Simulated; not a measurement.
# hypothetical EuSn2Ru2: parallel and opposed starts

Aim: find out whether hypothetical EuSn2Ru2 carries moments, and which collinear order costs least.

Main program and level: unnamed code; PBEsol with U = 6 eV on Eu f; plane-wave spin-polarised DFT, collinear, default PAW files, relaxation of atoms and cell.

Report form: the programs' logs are mostly left out.

### Step 1. Starting point

It takes space group I4/mmm (No. 139, tetragonal). Conventional cell: a = 4.394 Å, b = 4.394 Å, c = 10.364 Å, α = 90.00°, β = 90.00°, γ = 90.00°. Nearest to Eu lie 8 Ru at 3.40 Å and 10 Sn at 3.42 to 3.76 Å. Nearest to Sn lie 4 Ru at 2.49 Å and 1 Sn at 2.84 Å and 5 Eu at 3.42 to 3.76 Å. Nearest to Ru lie 4 Sn at 2.49 Å and 4 Ru at 3.11 Å and 4 Eu at 3.40 Å. invented: EuGe2Ru2 (I4/mmm) with Sn for Ge. Farther neighbours are not listed.

### Step 2. A first, coarse relaxation

Lattice and positions are set free, within the symmetry that the program keeps.

The input, input.yaml:

```yaml
crystal:
  lattice:
    - [-2.197125, 2.197125, 5.182199]
    - [2.197125, -2.197125, 5.182199]
    - [2.197125, 2.197125, -5.182199]
  atoms:
    - { symbol: Eu, position: [0.0, 0.0, 0.0], spin: 7.0 }
    - { symbol: Sn, position: [0.63716466, 0.63716466, 0.0] }
    - { symbol: Sn, position: [0.36283534, 0.36283534, 0.0] }
    - { symbol: Ru, position: [0.25, 0.75, 0.5] }
    - { symbol: Ru, position: [0.75, 0.25, 0.5] }
magnetization:
  spin_polarized: true
kpoints:
  mp_grid: { grid: [8, 8, 8] }
hamiltonian:
  xc: pbesol
  hubbard: { sites: [{ species: Eu, l: f, u_eff: 6.0 }] }
scf:
  occupations: { method: fermi_dirac, width: 0.1 }
  lower_state_search: "off"
relax:
  adjacent_minimum: "off"
  f_tol: 0.05
  max_steps: 40
  cell: { stress_tol: 0.5 }
```

The run is started by

```console
dft run input.yaml --threads 2 --pin off --max-ram 5120MiB --backend cpu --events-out ev --progress --plain --runs-dir out
```

Run time: 88 s. Hardware: 2 threads of Arm Neoverse V2, shared host; peak memory 1 GiB.

Step by step:

```
step  energy less that of the first step (eV)  largest force component (eV/Å)  pressure (GPa)  volume (Å³)
   1                                   0.0000                          1.3506           14.09       100.07
   2                                  -0.3515                          0.3630           -4.24       114.85
   3                                  -0.4207                          0.0170           -0.81       111.06
   4                                  -0.4260                          0.0287            0.15       109.96
  5*                                  -0.4325                          0.0267            0.14       109.96
```

Relaxation steps marked * repeat the geometry before them on a plane-wave basis chosen anew for their cell, so energy and pressure can jump there.

The run keeps the 16 symmetry operations that it works with, so distortions that break them were not tested.

```
conventional cell, symmetrised  before   after  change
                         a (Å)   4.394   4.503  +2.5 %
                         b (Å)   4.394   4.503  +2.5 %
                         c (Å)  10.364  10.847  +4.7 %
              volume (Å³/atom)   20.01   21.99  +9.9 %
```

The atoms that moved most (Å, as changes of fractional coordinates times the final cell):

| atom | dx | dy | dz | length |
| --- | --- | --- | --- | --- |
| Sn2 | 0.000 | 0.000 | -0.030 | 0.030 |
| Sn3 | 0.000 | 0.000 | 0.030 | 0.030 |

The relaxation ends with a largest force component of 0.027 eV/Å and a pressure of 0.14 GPa.

### Step 3. Relaxing the structure

This relaxation starts from the cell in which the run before ended, with a plane-wave basis chosen for that cell.

input.yaml, the sections that differ from step 2:

```yaml
crystal:
  lattice:
    - [-2.25138179, 2.25138179, 5.42356005]
    - [2.25138179, -2.25138179, 5.42356005]
    - [2.25138179, 2.25138179, -5.42356005]
  atoms:
    - { symbol: Eu, position: [0.0, 0.0, 0.0], spin: 7.0 }
    - { symbol: Sn, position: [0.63444372, 0.63444372, 0.0] }
    - { symbol: Sn, position: [0.36555628, 0.36555628, 0.0] }
    - { symbol: Ru, position: [0.25, 0.75, 0.5] }
    - { symbol: Ru, position: [0.75, 0.25, 0.5] }
kpoints:
  mp_grid: { grid: [12, 12, 12] }
relax:
  adjacent_minimum: "off"
  f_tol: 0.01
  max_steps: 60
  cell: {}
# magnetization, hamiltonian, scf: as in step 2
```

It took 4.2 min on 2 threads; peak memory 1.9 GiB; 8 min of CPU time.

Step by step:

```
step  energy less that of the first step (eV)  largest force component (eV/Å)  pressure (GPa)  volume (Å³)
   1                                   0.0000                          0.0251            0.14       109.96
   2                                  -0.0008                          0.0238           -0.07       110.17
   3                                  -0.0011                          0.0468            0.12       109.72
   4                                  -0.0013                          0.0050            0.02       109.98
  5*                                  -0.0013                          0.0051            0.02       109.98
```

Relaxation steps marked * repeat the geometry before them on a plane-wave basis chosen anew for their cell, so energy and pressure can jump there.

Forces are held to the 16 operations that the run works with; a distortion that breaks them can't arise in this run.

```
conventional cell, symmetrised  before   after  change
                         a (Å)   4.503   4.485  -0.4 %
                         b (Å)   4.503   4.485  -0.4 %
                         c (Å)  10.847  10.933  +0.8 %
              volume (Å³/atom)   21.99   22.00  +0.0 %
```

Final coordinates:

```cif
data_structure
_symmetry_space_group_name_H-M 'P 1'
_symmetry_Int_Tables_number 1
_cell_length_a 6.3201
_cell_length_b 6.3201
_cell_length_c 6.3201
_cell_angle_alpha 138.433
_cell_angle_beta 138.433
_cell_angle_gamma 60.241
_cell_volume 109.98
loop_
_atom_site_label
_atom_site_type_symbol
_atom_site_fract_x
_atom_site_fract_y
_atom_site_fract_z
_atom_site_occupancy
Eu1 Eu 0.00000 0.00000 0.00000 1
Sn2 Sn 0.63359 0.63359 0.00000 1
Sn3 Sn 0.36641 0.36641 0.00000 1
Ru4 Ru 0.25000 0.75000 0.50000 1
Ru5 Ru 0.75000 0.25000 0.50000 1
```

The relaxation ends with a largest force component of 0.0051 eV/Å and a pressure of 0.02 GPa.

### Step 4. Run 1 (ferro +)

A self-consistent run from these starting moments shows which magnetic state they lead to.

All moments start parallel, the simplest order.

input.yaml, the sections that differ from step 3:

```yaml
crystal:
  lattice:
    - [-2.24263957, 2.24263957, 5.46674765]
    - [2.24263957, -2.24263957, 5.46674765]
    - [2.24263957, 2.24263957, -5.46674765]
  atoms:
    - { symbol: Eu, position: [0.0, 0.0, 0.0], spin: 7.0 }
    - { symbol: Sn, position: [0.63358831, 0.63358831, 0.0] }
    - { symbol: Sn, position: [0.36641169, 0.36641169, 0.0] }
    - { symbol: Ru, position: [0.25, 0.75, 0.5] }
    - { symbol: Ru, position: [0.75, 0.25, 0.5] }
scf:
  occupations: { method: fermi_dirac, width: 0.1 }
checkpoint:
  write: ground.run
  compress: false
  write_wavefunctions: false
  write_every: 100000
# magnetization, kpoints, hamiltonian: as in step 3
# relax: removed
```

Elapsed: 2.1 min, on 2 threads; peak memory 1.6 GiB; 4 min of CPU time.

Site moment by atom:

```
atom  site moment (μB)
 Eu1              6.96
 Sn2              0.00
 Sn3              0.00
 Ru4             -0.04
 Ru5             -0.04
```

The run ends ferromagnetic, with moments up to 6.96 μB.

### Step 5. Run 2 (antiferro q=(0,0,1/2) +−)

Wavevectors q are in fractions of the reciprocal vectors of the first cell as typed.

Now an order with opposed moments, at the same cutoff and smearing.

The cell is doubled to 10 atoms to hold this order.

input.yaml, the sections that differ from step 4:

```yaml
crystal:
  lattice:
    - [-2.24263957, 2.24263957, 5.46674765]
    - [2.24263957, -2.24263957, 5.46674765]
    - [4.48527914, 4.48527914, -10.9334953]
  atoms:
    - { symbol: Eu, position: [0.0, 0.0, 0.0], spin: 7.0 }
    - { symbol: Eu, position: [0.0, 0.0, 0.5], spin: -7.0 }
    - { symbol: Sn, position: [0.63358831, 0.63358831, 0.0] }
    - { symbol: Sn, position: [0.63358831, 0.63358831, 0.5] }
    - { symbol: Sn, position: [0.36641169, 0.36641169, 0.0] }
    - { symbol: Sn, position: [0.36641169, 0.36641169, 0.5] }
    - { symbol: Ru, position: [0.25, 0.75, 0.25] }
    - { symbol: Ru, position: [0.25, 0.75, 0.75] }
    - { symbol: Ru, position: [0.75, 0.25, 0.25] }
    - { symbol: Ru, position: [0.75, 0.25, 0.75] }
kpoints:
  mp_grid: { grid: [12, 12, 6] }
output:
  write_density: true
  write_potential: true
  elf: true
  volumetric_format: npy
# magnetization, hamiltonian, scf, checkpoint: as in step 4
```

Elapsed: 3.6 min, on 2 threads; peak memory 4.1 GiB.

Site moment by atom:

```csv
atom,site moment (μB)
Eu1,6.95
Eu2,-6.95
Sn3,0.00
Sn4,0.00
Sn5,0.00
Sn6,0.00
Ru7,0.00
Ru8,0.00
Ru9,0.00
Ru10,0.00
```

The run ends antiferromagnetic, with moments up to 6.95 μB, 0.814 meV an atom above the first run in free energy.

### Step 6. Run 3 (antiferro q=(1/2,1/2,1/2) +−)

The cell is doubled to 10 atoms to hold this order.

This run holds the same structure in another cell (a 6.320 → 12.640 Å, b 6.320 → 10.933 Å, c 12.640 → 4.485 Å, α 138.4 → 90.0°, β 138.4 → 69.2°, γ 60.2 → 30.1°).

input.yaml, the sections that differ from step 5:

```yaml
crystal:
  lattice:
    - [-4.48527914, 4.48527914, 10.9334953]
    - [0.0, 0.0, 10.9334953]
    - [0.0, 4.48527914, 0.0]
  atoms:
    - { symbol: Eu, position: [0.0, 0.0, 0.0], spin: 7.0 }
    - { symbol: Eu, position: [0.5, 0.0, 0.0], spin: -7.0 }
    - { symbol: Sn, position: [0.0, 0.63358831, 0.0] }
    - { symbol: Sn, position: [0.5, 0.63358831, 0.0] }
    - { symbol: Sn, position: [0.0, 0.36641169, 0.0] }
    - { symbol: Sn, position: [0.5, 0.36641169, 0.0] }
    - { symbol: Ru, position: [0.5, 0.75, 0.5] }
    - { symbol: Ru, position: [0.0, 0.75, 0.5] }
    - { symbol: Ru, position: [0.0, 0.25, 0.5] }
    - { symbol: Ru, position: [0.5, 0.25, 0.5] }
kpoints:
  mp_grid: { grid: [6, 12, 12] }
# magnetization, hamiltonian, scf, checkpoint: as in step 5
# output: removed
```

The job ended after 4.4 min (2 threads; peak memory 3.6 GiB).

Residual by cycle:

cycle, log10 residual and a bar from the least value:
```
        1        1.4 ##############################
        2        0.4 #######################
        3        0.1 #####################
        4       -0.4 ##################
        5       -1.1 #############
        6       -1.6 ##########
        7       -2.0 #######
        8       -2.7 ###
        9       -3.1
```

The run was cut off at its time limit.

After 9 cycles the residual stands at 8.4e-4.

### Step 7. Start 4: antiferro q=(0,1/2,0) +−

This order needs a doubled cell of 10 atoms.

This run holds the same structure in another cell (b 6.320 → 12.640 Å, c 12.640 → 6.320 Å).

input.yaml, the sections that differ from step 6:

```yaml
crystal:
  lattice:
    - [-2.24263957, 2.24263957, 5.46674765]
    - [4.48527914, -4.48527914, 10.9334953]
    - [2.24263957, 2.24263957, -5.46674765]
  atoms:
    - { symbol: Eu, position: [0.0, 0.0, 0.0], spin: 7.0 }
    - { symbol: Eu, position: [0.0, 0.5, 0.0], spin: -7.0 }
    - { symbol: Sn, position: [0.63358831, 0.316794155, 0.0] }
    - { symbol: Sn, position: [0.63358831, 0.816794155, 0.0] }
    - { symbol: Sn, position: [0.36641169, 0.183205845, 0.0] }
    - { symbol: Sn, position: [0.36641169, 0.683205845, 0.0] }
    - { symbol: Ru, position: [0.25, 0.375, 0.5] }
    - { symbol: Ru, position: [0.25, 0.875, 0.5] }
    - { symbol: Ru, position: [0.75, 0.125, 0.5] }
    - { symbol: Ru, position: [0.75, 0.625, 0.5] }
kpoints:
  mp_grid: { grid: [12, 6, 12] }
# magnetization, hamiltonian, scf, checkpoint: as in step 6
```

Run time: 19 s. Hardware: 2 threads; peak memory 2.1 GiB.

The run ended with an error.

The program's message: “Error: memory limit exceeded: the `cold-start seed` phase needs 5.32 GiB against the run's memory maximum of 5.00 GiB; largest carriers: wavefunctions 3.13 GiB, hubbard atomic tables 1.71 GiB, unmodel …”

The program's reason: memory limit exceeded: the `cold-start seed` phase needs 5.32 GiB against the run's memory maximum of 5.00 GiB.

### Step 8. The states side by side

Lowest of the starts tried; no proof of the ground state. Ranking, by row:

| typed order | final state | order kept | energy over the lowest (meV an atom) | energy (meV a magnetic atom) | largest moment (μB) | net moment (μB a cell) | atoms |
| --- | --- | --- | --- | --- | --- | --- | --- |
| ferro + | ferromagnetic | yes | 0 | 0 | 6.961 | 7.084 | 5 |
| antiferro q=(0,0,1/2) +- | antiferromagnetic | yes | 0.814 | 4.068 | 6.951 | 0 | 10 |

### Step 9. Summary of results

| Property | Result |
| --- | --- |
| lowest state found | ferromagnetic (typed ferro +) |
| largest site moment in that state | 6.96 μB |
| net moment a cell in that state | 7.08 μB |
| next state | antiferromagnetic, 4.07 meV a magnetic atom higher |

**Reading.** Of the runs that finished, the ferromagnetic state from the start «ferro +» lies lowest, with moments up to 6.96 μB, 4.1 meV a magnetic atom below the next, an antiferromagnetic state. The moments on Eu change by no more than 1 % between the orders, so they keep their size. Not in the ranking, since the run did not finish: «antiferro q=(1/2,1/2,1/2) +−» and «antiferro q=(0,1/2,0) +−». Over both relaxations the volume changed by +9.9 %. The shortest Eu–Eu distance went from 4.39 to 4.49 Å.

Caveats: Only free energies at a smearing of 0.1 eV are compared; with states at the Fermi level the differences shift at zero width. Only the starts of this study were tried; further patterns, canted and longer-period orders are not in the ranking. The 4f shell is half filled, so it carries no orbital moment to first order.

[Logs and program files are shortened in this print: banners, set-up blocks, solver, clock and traceback lines can be left out without a mark of their own.]

[Logs are printed without paths, hosts, clocks, repeated set-up lines and the standing remarks that a program may print on its own settings, such as how far it seeks lower states.]

[Hosts, paths, dates, database ids (printed as entryN), source tags and the programs' standing remarks are cut or masked in the printed files.]

[Where a cell is said to come from a database of computed structures, the database is the Materials Project.]
